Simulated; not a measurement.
# How fast states decay through Ag3SI

How good a tunnel barrier is Ag3SI, and along which direction does it leak most?

Calculated with an electronic-structure code; PBE DFT, plane waves, PAW files, in the first sound run; inputs show where later runs differ.

### Step 1. The starting structure

It takes space group R3 (No. 146, trigonal). The conventional cell has a = 7.006 Å, b = 7.006 Å, c = 8.601 Å, α = 90.00°, β = 90.00°, γ = 120.00°. Nearest to Ag lie 2 S at 2.57 to 2.61 Å and 2 I at 3.02 to 3.24 Å and 4 Ag at 3.12 to 3.13 Å. Nearest to S lie 6 Ag at 2.57 to 2.61 Å. I has 6 Ag at 3.02 to 3.24 Å nearest. Farther neighbours and most contacts between anions are not listed.

### Step 2. The bulk crystal and its band edges

The energy window and the wavevectors of the next steps follow from the band edges, so these are searched first, off the mesh as well.

input.yaml reads:

```yaml
crystal:
  lattice:
    - [3.5028659233, 2.0223805838, 2.8668677286]
    - [-3.5028659233, 2.0223805838, 2.8668677286]
    - [0.0, -4.0447611675, 2.8668677286]
  atoms:
    - { symbol: Ag, position: [0.027087, 0.381919, 0.525981] }
    - { symbol: Ag, position: [0.381919, 0.525981, 0.027087] }
    - { symbol: Ag, position: [0.525981, 0.027087, 0.381919] }
    - { symbol: S, position: [0.530804, 0.530804, 0.530804] }
    - { symbol: I, position: [0.998208, 0.998208, 0.998208] }
kpoints:
  mp_grid: { grid: [5, 5, 5] }
  band_path: { path: [VBM, CBM], npoints: 30 }
scf:
  occupations: { method: fixed }
hamiltonian:
  xc: pbe
output:
  eigenvalues: true
```

Command:

```bash
$ dft run input.yaml --threads 2 --pin off --max-ram 4096MiB --backend cpu --events-out ev --progress --plain --runs-dir out
```

Numbers of over 12 decimals in the logs are rounded to 6 here.

Log:

```text
Engine: dft, aarch64-unknown-linux-gnu
Pseudopotentials: kind: paw
Pseudopotential: Ag, paw, valence charge 19, recommended cutoff 420 eV (normal), Ag.paw
Pseudopotential: S, paw, valence charge 6, recommended cutoff 420 eV (normal), S.paw
Pseudopotential: I, paw, valence charge 17, recommended cutoff 420 eV (normal), I.paw
Functional definition: PBE
  parameter kappa = 0.804
  parameter beta = 0.066725
  exchange = pbe_x(kappa = kappa, mu = beta*pi^2/3)
  correlation = pbe_c(beta = beta)
Crystal: 5 atoms, lattice volume = 121.856 Å³
Basis set: ecut = 420 eV, 2373 PW (Γ)
Bands: 48, of which v1, the nominal top of the filled ones, is band 40 counted from 1 (39 counted from 0)
Symmetry: 3 space group operations
Space group: R3 (ITA 146), of the structure as read, at distance tolerance 5.0e-5 Å
k-points: 23 of 125 (time reversal used)
Non-local potential: Ag, projectors of the file, l = 0: 3, l = 1: 2, l = 2: 2, l = 3: 1
Non-local potential: S, projectors of the file, l = 0: 2, l = 1: 2, l = 2: 2
Non-local potential: I, projectors of the file, l = 0: 2, l = 1: 2, l = 2: 2, l = 3: 2
PAW form: soft (Blöchl's): semilocal exchange-correlation on the pseudo side does not see the compensation charge
PAW one-centre angular grid: Ag, 590 points (default); XC on 64 Gauss nodes
PAW one-centre angular grid: S, 110 points (default); XC on 64 Gauss nodes
PAW one-centre angular grid: I, 590 points (default); XC on 64 Gauss nodes
Initial density: superposition of atomic densities (neutral atoms: chi_scale 0, normalization atom), corrected by the library's trained network
Initial wavefunctions: pseudopotential atomic-orbital guess
Functional: x = pbe(κ = 0.804, μ = 0.219515), c = pbe(β = 0.066725)
SCF iter   1: F=—  HF=-31187.077071 eV  |F-HF|=—  |Δ(HF+E_count)|=         —  Δρ=1.37e-3  dr2=2.82e-3  ethr=1.77e-3  ⟨swp⟩=5.8  Hψ=3656  notcnv=0  defer=128
preconditioner: auto → Resta (q_TF=auto, 2.544 Å⁻¹)  ε∞=7.4  [insulator: Δε(μ)=0.521 eV  Ē_g=9.009 eV  n_scr=32 (ndim 8)  ℏωp=22.8 eV  f_vac=0.056  ε∞_Penn≈7.4]
SCF iter   2: F=—  HF=-31187.077340 eV  |F-HF|=—  |Δ(HF+E_count)|=   2.69e-4  Δρ=6.93e-4  dr2=6.31e-4  ethr=3.53e-6  ⟨swp⟩=2.1  Hψ=1936  notcnv=0  defer=137
SCF iter   3: F=—  HF=-31187.077423 eV  |F-HF|=—  |Δ(HF+E_count)|=   8.33e-5  Δρ=1.76e-4  dr2=4.65e-5  ethr=7.89e-7  ⟨swp⟩=2.0  Hψ=1583  notcnv=0  defer=137
SCF iter   4: F=—  HF=-31187.077430 eV  |F-HF|=—  |Δ(HF+E_count)|=   6.41e-6  Δρ=4.70e-5  dr2=3.52e-6  ethr=5.81e-8  ⟨swp⟩=2.0  Hψ=1573  notcnv=0  defer=127
SCF iter   5: F=—  HF=-31187.077431 eV  |F-HF|=—  |Δ(HF+E_count)|=   1.45e-6  Δρ=1.81e-5  dr2=4.90e-7  ethr=4.41e-9  ⟨swp⟩=2.0  Hψ=1572  notcnv=0  defer=127
SCF iter   6: F=-31187.077432 eV  HF=-31187.077432 eV  |F-HF|=1.45e-8  |Δ(HF+E_count)|=   3.49e-7  Δρ=9.32e-6  dr2=9.55e-8  ethr=1.25e-10  ⟨swp⟩=11.7  Hψ=4818  notcnv=0
SCF 1 converged in 6 iterations: F = -31187.077432 eV  dr2 = 9.55e-8
  greatest PAW one-centre occupation: 1.000 electrons in one spin orbital (limit 2), on the Ag atom at site 2 (counted from 0), in its partial waves of l = 0
NSCF: frozen V_eff on 40 k-points
NSCF: frozen V_eff on 40 k-points
[...]
SCF converged after 6 iterations
Free energy (F): -31187.077432 eV
Harris-Foulkes:  -31187.077432 eV  (|F-HF|=1.45e-8)
Internal energy: -31187.077432 eV  (E = F + TS)
E sigma→0 (E₀):  -31187.077432 eV
Fermi energy:    9.339058 eV
--- Per-component energies (eV) ---
  E_band       = -1384.897272
  E_kinetic    = 1877.149519
  E_local      = -10930.166902  (includes V_loc(G=0)·N_el)
  E_nonlocal   = 183.622008
  E_hartree    = 5031.749028
  E_xc         = -775.807955
  E_vxc        = -915.273706  (∫ρ·V_xc dr)
  E_paw        = -17127.711492  (= ΣΔE_a)
  E_vpaw       = -1663.704196  (= ΣTr[D̂ρ^β])
  E_aug_tail   = 0.000941  (compensation charges beyond the density's cutoff)
  E_ewald      = -9445.912579
  E_smearing   = -0.000000  (= −TS)
  E_closure    = -0.000000  (closes the sum)
  Σ components = -31187.077432   (vs F -31187.077432, Δ=0.00e0)
--- Band table (eV; the first three rows and the last of 23) ---
  k-point 0: bands = [... 36 lower, 7.3390, 8.8446, 9.0239, 9.0239, 9.8613, 11.7242, 11.7242, 16.4527, ... 4 higher]
  k-point 1: bands = [... 36 lower, 7.5336, 8.4240, 8.8293, 9.0075, 10.8131, 11.8975, 12.4984, 15.3104, ... 4 higher]
  k-point 2: bands = [... 36 lower, 7.9259, 8.1927, 8.5307, 8.8950, 12.1863, 12.4068, 13.3390, 13.9405, ... 4 higher]
  k-point 22: bands = [... 36 lower, 7.1039, 7.9724, 8.3443, 8.7560, 13.2392, 13.4701, 13.8560, 14.8737, ... 4 higher]
```

Elapsed: 2.3 min, on 2 threads of Arm Neoverse N1, shared host; peak memory 0.4 GiB.

The column dr2 measures how far the density is from self-consistency, as an energy; F and HF (Harris–Foulkes) agree once it is small.

Numbers from this step:

* free energy: -31187.0774 eV
* Fermi energy: 9.339 eV
* gap on the k-mesh: 0.5223 eV
* gap on path: 0.4903 eV, by band count; negative where bands overlap
* direct gap on path: 0.8375 eV
* edge places on path: 0, 0.6997 1/A along the path

The electronic bands at the labelled points (eV, zero at the Fermi level (highest filled level under fixed occupations); # counts the bands kept):

| point | #18 | #19 | #20 | #21 | #22 | #23 | #24 | #25 |
| --- | --- | --- | --- | --- | --- | --- | --- | --- |
| VBM | -1.38 | -0.98 | -0.57 | 0.03 | 2.38 | 3.07 | 4.68 | 4.84 |
| halfway | -1.43 | -1.30 | -0.54 | -0.21 | 1.91 | 3.02 | 3.46 | 5.38 |
| CBM | -2.00 | -0.49 | -0.32 | -0.32 | 0.52 | 2.39 | 2.39 | 7.11 |

The searched edges give 0.490 eV, under the 0.522 eV of the mesh, which misses an edge.

### Step 3. Complex bands

This step: PBE DFT, plane waves, PAW files; complex bands by layer matching along the plane's normal.

The same crystal is laid in a cell whose first two vectors span the (101) plane (indices of the standard conventional cell, whose axes can be ordered otherwise than in the bulk input). At fixed energy and wavevector in the plane the solver finds all kz, real and complex. A few wavevectors are listed, (0, 0), (-0.1042, -0.3333) and (0.4271, -0.1042) in units of the plane's reciprocal vectors; the slowest state needn't be among them.

input.yaml reads:

```yaml
crystal:
  lattice:
    - [4.9577236183, 0.0, 0.0]
    - [0.0078431403, 4.9577174144, 0.0]
    - [-0.0078431403, -0.0078307422, 4.95771123]
  atoms:
    - { symbol: Ag, position: [0.618081, 0.474019, 0.027087] }
    - { symbol: Ag, position: [0.474019, 0.972913, 0.381919] }
    - { symbol: Ag, position: [0.972913, 0.618081, 0.525981] }
    - { symbol: S, position: [0.469196, 0.469196, 0.530804] }
    - { symbol: I, position: [0.001792, 0.001792, 0.998208] }
kpoints:
  mp_grid: { grid: [5, 5, 5] }
scf:
  occupations: { method: fixed }
hamiltonian:
  xc: pbe
output:
  eigenvalues: true
  transmission:
    leads: [[0, 0]]
    kpoints: [[0.0, 0.0], [-0.1042, -0.3333], [0.4271, -0.1042]]
    e_range: [-1.0, 1.49]
    de: 0.05
```

Log:

```text
[...]
Crystal: 5 atoms, lattice volume = 121.856 Å³
Basis set: ecut = 420 eV, 2373 PW (Γ)
Bands: 48, of which v1, the nominal top of the filled ones, is band 40 counted from 1 (39 counted from 0)
Symmetry: 3 space group operations
[...]
k-points: 23 of 125 (time reversal used)
[...]
SCF iter   1: F=—  HF=-31187.077058 eV  |F-HF|=—  |Δ(HF+E_count)|=         —  Δρ=1.37e-3  dr2=2.83e-3  ethr=1.77e-3  ⟨swp⟩=5.8  Hψ=3650  notcnv=0  defer=128
[...]
SCF iter   6: F=-31187.077432 eV  HF=-31187.077432 eV  |F-HF|=2.89e-8  |Δ(HF+E_count)|=   3.51e-7  Δρ=7.57e-6  dr2=6.69e-8  ethr=1.25e-10  ⟨swp⟩=11.7  Hψ=4691  notcnv=0
SCF 1 converged in 6 iterations: F = -31187.077432 eV  dr2 = 6.69e-8
[...]
transmission: 7 of 21 steps passed
transmission: 14 of 21 steps passed
transmission: 21 of 21 steps passed
SCF converged after 6 iterations
Free energy (F): -31187.077432 eV
[...]
Internal energy: -31187.077432 eV  (E = F + TS)
E sigma→0 (E₀):  -31187.077432 eV
Fermi energy:    9.339066 eV
[...]
--- Band table (eV; the first three rows and the last of 23) ---
  k-point 0: bands = [... 36 lower, 7.3390, 8.8446, 9.0239, 9.0239, 9.8613, 11.7242, 11.7242, 16.4527, ... 4 higher]
  k-point 1: bands = [... 36 lower, 7.5336, 8.4240, 8.8293, 9.0075, 10.8131, 11.8975, 12.4984, 15.3104, ... 4 higher]
  k-point 2: bands = [... 36 lower, 7.9259, 8.1927, 8.5307, 8.8950, 12.1863, 12.4068, 13.3390, 13.9405, ... 4 higher]
  k-point 22: bands = [... 36 lower, 7.1783, 7.7989, 8.5601, 8.7002, 12.8293, 13.7817, 13.9928, 14.8986, ... 4 higher]
--- Transmission ---
  basis      : 221 plane waves across, 7 finite elements along
  points     : 3, as listed
  energies   : 50 from -1.000000 to 1.450000 eV about the Fermi level, 0.050000 eV apart; the leads are filled to 0.261140 eV, and channels, transmission and decay are at 0.250000 eV
  crystal 0  : I1Ag3S1, at the sites [0, 0], period 4.9577 Å: whole cells are its period
    offset         : up to 0.0000 Å between an atom of the period and one for which it stands
    channels       : 0.000000e0 a spin
    conductance    : none, the energies end too early or step too widely for 300 K: set another output.transmission.e_range or a lower de, or, where they end at an eighth of basis.ecutwfc, a higher one
    slowest decay  : 0.0878 /Å at (0.0000, 0.0000)
```

Run time: 97 s. Hardware: 2 threads; peak memory 0.7 GiB.

This step gave:

| Quantity | Value |
| --- | --- |
| level to which the leads are filled | 0.2611 eV from the Fermi level |
| decay constant at the filling level, zone centre | 0.08778 Å⁻¹ |
| decay constant at the filling level, slowest listed point | 0.0878 Å⁻¹ |

K parallel (0, 0); values up to 1.5 1/Å, a degenerate pair printed once or twice; energies at which all values exceed this have no row. The Im kz of the slowest decaying states by energy, zero at the highest filled level on the SCF mesh:

| energy (eV) | decay 1 (Å⁻¹) | decay 2 (Å⁻¹) | decay 3 (Å⁻¹) | decay 4 (Å⁻¹) |
| --- | --- | --- | --- | --- |
| -1.000 | 0.108 | 0.202 | 0.380 | 0.614 |
| -0.900 | 0.224 | 0.372 | 0.555 | 0.691 |
| -0.800 | 0.227 | 0.362 | 0.515 | 0.697 |
| -0.700 | 0.216 | 0.349 | 0.479 | 0.702 |
| -0.600 | 0.183 | 0.331 | 0.442 | 0.707 |
| -0.500 | 0.0901 | 0.287 | 0.404 | 0.712 |
| -0.400 | 0.207 | 0.369 | 0.716 | 1.13 |
| -0.300 | 0.256 | 0.341 | 0.721 | 1.13 |
| -0.200 | 0.0854 | 0.282 | 0.318 | 0.726 |
| -0.100 | 0.0944 | 0.323 | 0.360 | 0.732 |
| 0.000 | 0.0984 | 0.350 | 0.390 | 0.717 |
| 0.100 | 0.0977 | 0.371 | 0.414 | 0.706 |
| 0.200 | 0.0923 | 0.389 | 0.433 | 0.699 |
| 0.250 | 0.0878 | 0.397 | 0.442 | 0.697 |
| 0.350 | 0.0742 | 0.369 | 0.452 | 0.457 |
| 0.450 | 0.0506 | 0.349 | 0.470 | 0.496 |
| 0.550 | 0.336 | 0.482 | 0.531 | 0.687 |
| 0.650 | 0.325 | 0.492 | 0.561 | 0.684 |
| 0.750 | 0.315 | 0.502 | 0.589 | 0.682 |
| 0.850 | 0.306 | 0.512 | 0.615 | 0.679 |
| 0.950 | 0.297 | 0.521 | 0.640 | 0.677 |
| 1.050 | 0.287 | 0.530 | 0.665 | 0.675 |
| 1.150 | 0.277 | 0.540 | 0.672 | 0.689 |
| 1.250 | 0.267 | 0.551 | 0.670 | 0.712 |
| 1.350 | 0.257 | 0.563 | 0.667 | 0.730 |
| 1.450 | 0.246 | 0.577 | 0.664 | 0.708 |

K parallel (0, 0). The Re kz of states that move upwards by energy, zero at the highest filled level on the SCF mesh:

| energy (eV) | channel 1 (Å⁻¹) | channel 2 (Å⁻¹) |
| --- | --- | --- |
| -1.000 | -0.306 | - |
| -0.900 | -0.612 | -0.245 |
| -0.750 | -0.462 | -0.175 |
| -0.650 | -0.386 | -0.132 |
| -0.550 | -0.299 | -0.0831 |
| -0.400 | -0.420 | -0.0787 |
| -0.300 | -0.131 | 0.0296 |
| -0.200 | - | - |
| -0.050 | - | - |
| 0.000 | - | - |
| 0.050 | - | - |
| 0.150 | - | - |
| 0.300 | - | - |
| 0.400 | - | - |
| 0.500 | - | - |
| 0.650 | 0.0734 | - |
| 0.750 | 0.102 | - |
| 0.850 | 0.126 | - |
| 1.000 | 0.160 | - |
| 1.100 | 0.180 | - |
| 1.200 | 0.201 | - |
| 1.350 | 0.230 | - |
| 1.450 | 0.249 | - |

K parallel (-0.1042, -0.3333); values up to 1.5 1/Å, a degenerate pair printed once or twice; energies at which all values exceed this have no row. The Im kz of the slowest decaying states by energy, zero at the highest filled level on the SCF mesh:

| energy (eV) | decay 1 (Å⁻¹) | decay 2 (Å⁻¹) | decay 3 (Å⁻¹) | decay 4 (Å⁻¹) |
| --- | --- | --- | --- | --- |
| -1.000 | 0.102 | 0.193 | 0.776 | 0.810 |
| -0.900 | 0.0305 | 0.0827 | 0.146 | 0.241 |
| -0.750 | 0.0247 | 0.116 | 0.127 | 0.275 |
| -0.650 | 0.0899 | 0.0969 | 0.287 | 0.786 |
| -0.500 | 0.120 | 0.151 | 0.295 | 0.714 |
| -0.400 | 0.102 | 0.107 | 0.204 | 0.295 |
| -0.250 | 0.215 | 0.252 | 0.297 | 0.620 |
| -0.150 | 0.240 | 0.271 | 0.295 | 0.589 |
| 0.000 | 0.203 | 0.296 | 0.335 | 0.551 |
| 0.100 | 0.185 | 0.264 | 0.315 | 0.367 |
| 0.200 | 0.265 | 0.303 | 0.335 | 0.393 |
| 0.350 | 0.331 | 0.348 | 0.362 | 0.427 |
| 0.450 | 0.360 | 0.372 | 0.378 | 0.445 |
| 0.600 | 0.390 | 0.400 | 0.405 | 0.459 |
| 0.700 | 0.400 | 0.412 | 0.427 | 0.449 |
| 0.850 | 0.402 | 0.425 | 0.431 | 0.458 |
| 0.950 | 0.401 | 0.418 | 0.419 | 0.454 |
| 1.100 | 0.369 | 0.396 | 0.415 | 0.444 |
| 1.200 | 0.346 | 0.391 | 0.409 | 0.435 |
| 1.350 | 0.319 | 0.381 | 0.397 | 0.420 |
| 1.450 | 0.304 | 0.372 | 0.389 | 0.408 |

K parallel (0.4271, -0.1042); values up to 1.5 1/Å, a degenerate pair printed once or twice; energies at which all values exceed this have no row. Im kz of the slowest decaying states against energy, zero at the highest filled level on the SCF mesh:

| energy (eV) | decay 1 (Å⁻¹) | decay 2 (Å⁻¹) | decay 3 (Å⁻¹) | decay 4 (Å⁻¹) |
| --- | --- | --- | --- | --- |
| -1.000 | 0.0962 | 0.128 | 0.615 | 0.769 |
| -0.900 | 0.0747 | 0.107 | 0.124 | 0.559 |
| -0.750 | 0.103 | 0.154 | 0.188 | 0.481 |
| -0.650 | 0.100 | 0.170 | 0.213 | 0.432 |
| -0.500 | 0.0804 | 0.244 | 0.26 | 0.379 |
| -0.400 | 0.0544 | 0.305 | 0.305 | 0.364 |
| -0.250 | 0.112 | 0.354 | 0.357 | 0.359 |
| -0.150 | 0.0917 | 0.357 | 0.376 | 0.383 |
| 0.000 | 0.0696 | 0.360 | 0.401 | 0.408 |
| 0.100 | 0.126 | 0.163 | 0.361 | 0.413 |
| 0.200 | 0.192 | 0.212 | 0.363 | 0.422 |
| 0.350 | 0.256 | 0.264 | 0.364 | 0.433 |
| 0.450 | 0.289 | 0.292 | 0.365 | 0.438 |
| 0.600 | 0.328 | 0.332 | 0.364 | 0.444 |
| 0.700 | 0.350 | 0.356 | 0.363 | 0.446 |
| 0.850 | 0.360 | 0.382 | 0.385 | 0.447 |
| 0.950 | 0.357 | 0.395 | 0.401 | 0.446 |
| 1.100 | 0.352 | 0.397 | 0.421 | 0.444 |
| 1.200 | 0.348 | 0.393 | 0.426 | 0.441 |
| 1.350 | 0.340 | 0.382 | 0.424 | 0.434 |
| 1.450 | 0.334 | 0.371 | 0.419 | 0.427 |

At the listed wavevectors the last open channel is at +0.00 eV and the next at +0.55 eV on the grid. At +0.25 eV, the grid energy nearest the filling level (the middle of the gap on the SCF mesh), the slowest state at the listed wavevectors decays with κ = 0.0878 Å⁻¹, its amplitude falling by e over 11 Å. Through 1 nm of this crystal that state's transmission falls by exp(−2 × 0.0878 Å⁻¹ × 10 Å) = 0.17.

### Step 4. Decay over the two-dimensional zone

The listed points could miss the slowest state, so one energy near mid-gap is solved on a mesh of 8×8.

Changes to input.yaml since step 3:

```diff
@@ -19,6 +19,2 @@
   eigenvalues: true
-  transmission:
-    leads: [[0, 0]]
-    kpoints: [[0.0, 0.0], [-0.1042, -0.3333], [0.4271, -0.1042]]
-    e_range: [-1.0, 1.49]
-    de: 0.05
+  transmission: { leads: [[0, 0]], kmesh: [8, 8], e_range: [0.25, 0.26], de: 0.05 }
```

Log:

```text
[...]
Crystal: 5 atoms, lattice volume = 121.856 Å³
Basis set: ecut = 420 eV, 2373 PW (Γ)
Bands: 48, of which v1, the nominal top of the filled ones, is band 40 counted from 1 (39 counted from 0)
Symmetry: 3 space group operations
[...]
k-points: 23 of 125 (time reversal used)
[...]
SCF iter   1: F=—  HF=-31187.077058 eV  |F-HF|=—  |Δ(HF+E_count)|=         —  Δρ=1.37e-3  dr2=2.83e-3  ethr=1.77e-3  ⟨swp⟩=5.8  Hψ=3650  notcnv=0  defer=128
[...]
SCF iter   6: F=-31187.077432 eV  HF=-31187.077432 eV  |F-HF|=2.89e-8  |Δ(HF+E_count)|=   3.51e-7  Δρ=7.57e-6  dr2=6.69e-8  ethr=1.25e-10  ⟨swp⟩=11.7  Hψ=4691  notcnv=0
SCF 1 converged in 6 iterations: F = -31187.077432 eV  dr2 = 6.69e-8
[...]
transmission: 28 of 238 steps passed
transmission: 56 of 238 steps passed
[...]
transmission: 238 of 238 steps passed
SCF converged after 6 iterations
Free energy (F): -31187.077432 eV
[...]
Internal energy: -31187.077432 eV  (E = F + TS)
E sigma→0 (E₀):  -31187.077432 eV
Fermi energy:    9.339066 eV
[...]
--- Band table (eV; the first three rows and the last of 23) ---
  k-point 0: bands = [... 36 lower, 7.3390, 8.8446, 9.0239, 9.0239, 9.8613, 11.7242, 11.7242, 16.4527, ... 4 higher]
  k-point 1: bands = [... 36 lower, 7.5336, 8.4240, 8.8293, 9.0075, 10.8131, 11.8975, 12.4984, 15.3104, ... 4 higher]
  k-point 2: bands = [... 36 lower, 7.9259, 8.1927, 8.5307, 8.8950, 12.1863, 12.4068, 13.3390, 13.9405, ... 4 higher]
  k-point 22: bands = [... 36 lower, 7.1783, 7.7989, 8.5601, 8.7002, 12.8293, 13.7817, 13.9928, 14.8986, ... 4 higher]
--- Transmission ---
  basis      : 221 plane waves across, 7 finite elements along
  points     : 34, standing for a mesh of 8 x 8
  energies   : 1 from 0.250000 to 0.250000 eV about the Fermi level; the leads are filled to 0.261140 eV, and channels, transmission and decay are at 0.250000 eV
  crystal 0  : I1Ag3S1, at the sites [0, 0], period 4.9577 Å: whole cells are its period
[...]
channels       : 0.000000e0 a spin
    conductance    : none, crystal 0 has no channel at the energies, or these end too early or step too widely for 300 K: set another output.transmission.e_range or a lower de, or, where they end at an eighth of basis.ecutwfc, a higher one
    slowest decay  : 0.0878 /Å at (0.0000, 0.0000)
```

The job ended after 1.9 min (2 threads; peak memory 0.75 GiB).

Numbers from this step:

```yaml
least_decay_constant_on_the_mesh: 0.0878 Å⁻¹
```

Slowest decay constant (1/Å; 0 where a channel is open) over k1 and k2. At 0.2500 eV from the Fermi level.

Ten even steps from '0' (0.088) to '9' (0.337):
```
44695856
35688765
45854675
55740475
45764585
35678865
46585964
44485844
```
Columns: k1 (b1) from -0.5 to 0.375; rows upwards: k2 (b2) from -0.5 to 0.375.

The least value on the mesh is 0.0878 Å⁻¹ at +0.25 eV. At that energy the listed points give about 0.0878 Å⁻¹ by interpolation, so the mesh holds no clearly slower state.

[end of part 1 of 2]

[Logs are printed without paths, hosts, clocks, repeated set-up lines and the standing remarks that a program may print on its own settings, such as how far it seeks lower states.]

[Hosts, paths, dates, database ids (printed as entryN), source tags and the programs' standing remarks are cut or masked in the printed files.]
